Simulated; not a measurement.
# Levels of theory for the phonons of InAs (F-43m), part 2 of 2

Which level is worth its cost for the vibrations of InAs (F-43m)?

DFT PBEsol, scalar-relativistic, plane waves, PAW (the session's first sound run).

So far, highest optical mode at the zone centre (no LO-TO term) (cm⁻¹): step 4 (phonons at this level, cutoff 420 eV, level PBEsol, PAW) 208; step 6 (LDA, PAW, cell volume -3.0 %) 214; step 8 (PBE, PAW, cell volume +5.0 %) 198.

The database entry behind the starting cell differs from later determinations by our own check (about 0.4 % short), so it need not match the best structure at ambient conditions.

## 10. Phonons at this level, cutoff 420 eV, level PBE+D3(BJ), PAW

Input file input.yaml:

```yaml
crystal:
  lattice:
    - [0.0, 3.0555200465, 3.0555200465]
    - [3.0555200465, 0.0, 3.0555200465]
    - [3.0555200465, 3.0555200465, 0.0]
  atoms:
    - { symbol: In, position: [0.0, 0.0, 0.0] }
    - { symbol: As, position: [0.25, 0.25, 0.25] }
kpoints:
  mp_grid: { grid: [12, 12, 12] }
hamiltonian:
  xc: pbe
  dispersion: d3bj
scf:
  occupations: { method: methfessel_paxton, width: 0.2 }
output:
  eigenvalues: true
phonons:
  method: dfpt
```

Run with:

```sh
$ dft run input.yaml --threads 8 --pin off --max-ram 16384MiB --backend cpu --events-out ev --progress --plain --runs-dir out
```

It took 15 s on 8 threads of Arm Neoverse N1, shared host; peak memory 0.83 GiB; 1.7 min of CPU time.

The highest optical mode at the zone centre (no LO-TO term) is 207.9 cm⁻¹, -0.0 cm⁻¹ against the base run, at a volume +1.2 % from the base.

## 11. Relaxation at the next level, cutoff 500 eV, level r2SCAN, PAW

The meta-GGA r2SCAN uses the kinetic energy density and often gives cells nearer experiment than a GGA. The cell is relaxed at this level first, starting from the base cell; the level goes from PBEsol, PAW to r2SCAN, PAW, with a cutoff of 500 eV.

This step: DFT r2SCAN, scalar-relativistic, plane waves, PAW.

Input file input.yaml:

```yaml
crystal:
  lattice:
    - [0.0, 3.0433151339, 3.0433151339]
    - [3.0433151339, 0.0, 3.0433151339]
    - [3.0433151339, 3.0433151339, 0.0]
  atoms:
    - { symbol: In, position: [0.0, 0.0, 0.0] }
    - { symbol: As, position: [0.25, 0.25, 0.25] }
kpoints:
  mp_grid: { grid: [12, 12, 12] }
hamiltonian:
  xc: r2scan
scf:
  occupations: { method: methfessel_paxton, width: 0.2 }
output:
  forces: true
  stress: true
  eigenvalues: true
relax:
  adjacent_minimum: "off"
  f_tol: 0.001
  max_steps: 60
  cell: { stress_tol: 0.01 }
```

The job ended after 20 s (8 threads; peak memory 0.65 GiB; 2.5 min of CPU time).

Relaxation path:

```csv
step,energy less that of the first step (eV),largest force component (eV/Å),pressure (GPa),volume (Å³)
1,0.0000,0.0000,0.65,56.37
2,-0.0009,0.0000,-0.28,57.28
3,-0.0012,0.0000,-0.01,57.01
4*,-0.0013,0.0000,0.00,57.01
```

Relaxation steps marked * repeat the geometry before them on a plane-wave basis chosen anew for their cell, so energy and pressure can jump there.

The run keeps the 24 symmetry operations that it works with, so distortions that break them were not tested.

```csv
"conventional cell, symmetrised",before,after,change
a (Å),6.087,6.109,+0.4 %
b (Å),6.087,6.109,+0.4 %
c (Å),6.087,6.109,+0.4 %
volume (Å³/atom),28.19,28.50,+1.1 %
```

The relaxed structure:

```xyz
2
Lattice="0.0000 3.0547 3.0547 3.0547 0.0000 3.0547 3.0547 3.0547 0.0000" Properties=species:S:1:pos:R:3 pbc="T T T"
In    0.0000    0.0000    0.0000
As    1.5273    1.5273    1.5273
```

The volume is 28.50 Å³/atom, +1.1 % against the base level.

The cell grew by 1.1 % in volume.

## 12. Phonons at this level, cutoff 500 eV, level r2SCAN, PAW

input.yaml, the sections that differ from step 11:

```yaml
crystal:
  lattice:
    - [0.0, 3.0546610122, 3.0546610122]
    - [3.0546610122, 0.0, 3.0546610122]
    - [3.0546610122, 3.0546610122, 0.0]
  atoms:
    - { symbol: In, position: [0.0, 0.0, 0.0] }
    - { symbol: As, position: [0.25, 0.25, 0.25] }
output:
  eigenvalues: true
phonons:
  method: dfpt
# kpoints, hamiltonian, scf: as in step 11
# relax: removed
```

Elapsed: 91 s, on 8 threads; peak memory 2.1 GiB; 12 min of CPU time.

The highest optical mode at the zone centre (no LO-TO term) is 208.8 cm⁻¹, +0.9 cm⁻¹ against the base run, at a volume +1.1 % from the base.

## 13. Side by side

Times are for 8 threads of Arm Neoverse N1, shared host. The runs compared:

```
no.            level  highest optical mode at the zone centre (no LO-TO term) (cm⁻¹)  volume per atom (Å³)  time  memory (GiB)
  1      PBEsol, PAW                                                           208.0                 28.19  14 s          0.83
  2         LDA, PAW                                                           213.8                 27.35  13 s          0.79
  3         PBE, PAW                                                           198.1                 29.60  15 s          0.85
  4  PBE+D3(BJ), PAW                                                           207.9                 28.53  15 s          0.83
  5      r2SCAN, PAW                                                           208.8                 28.50  91 s           2.1
```

## 14. The ladder

All rungs together, with their cost.

Cost is the CPU time of the rung's last relaxation and its phonon run. Ladder, by row:

```csv
level,volume (Å³/atom),gap on mesh (eV),highest optical mode at Γ (cm⁻¹),"lowest solved mode, acoustic zeros apart (cm⁻¹)",highest frequency (cm⁻¹),zero-point energy (eV/cell),mean ε∞,core-minutes
"PBEsol, PAW",28.19,0,208,208,–,–,–,2.2
"LDA, PAW",27.35,0,213.8,213.8,–,–,–,2.6
"PBE, PAW",29.6,0,198.1,198.1,–,–,–,2.8
"PBE+D3(BJ), PAW",28.53,0,207.9,207.9,–,–,–,2.5
"r2SCAN, PAW",28.5,0.082,208.8,208.8,–,–,–,14.1
```

## 15. Summary of results

| Property | Result |
| --- | --- |
| highest optical mode at the zone centre (no LO-TO term), PBEsol, PAW | 208 cm⁻¹ |
| highest optical mode at the zone centre (no LO-TO term), LDA, PAW | 214 cm⁻¹ |
| highest optical mode at the zone centre (no LO-TO term), PBE, PAW | 198 cm⁻¹ |
| highest optical mode at the zone centre (no LO-TO term), PBE+D3(BJ), PAW | 208 cm⁻¹ |
| highest optical mode at the zone centre (no LO-TO term), r2SCAN, PAW | 209 cm⁻¹ |

By the CPU time of the phonon run, the cheapest rung within 2 % of the dearest one (r2SCAN, PAW, 209 cm⁻¹) in this frequency is PBEsol, PAW (208 cm⁻¹). Cost alone does not say which rung is right; that takes a measurement or a higher method. Across the rungs the highest optical mode at the zone centre (no LO-TO term) spans 198 cm⁻¹ (PBE, PAW) to 214 cm⁻¹ (LDA, PAW), a spread of 7.5 % of the base value, while the cell spans 27.35 (LDA, PAW) to 29.60 Å³/atom (PBE, PAW). The phonon runs cost from 92 s (LDA, PAW) to 12 min (r2SCAN, PAW) of CPU time. The gap on the mesh is under 0.05 eV for PBEsol, PAW, LDA, PAW, PBE, PAW and PBE+D3(BJ), PAW and larger for the other rungs. Where the functional closes the gap at Γ, the partly filled states at that one point of a Γ-centred mesh soften the zone-centre modes by up to a few per cent. With no gap, or one that is small against the smearing, the frequencies hang on the k mesh and the smearing, most of all near Kohn anomalies. A semilocal functional can close a gap that the real compound would have, so the metallic treatment may be an artefact of the level. In the phonons the program treats the change of the C6 weights of the dispersion term with coordination only in part. These are harmonic frequencies at zero temperature: anharmonic shifts, linewidths and thermal expansion are left out.

[Logs are printed without paths, hosts, clocks, repeated set-up lines and the standing remarks that a program may print on its own settings, such as how far it seeks lower states.]

[Hosts, paths, dates, database ids (printed as entryN), source tags and the programs' standing remarks are cut or masked in the printed files.]
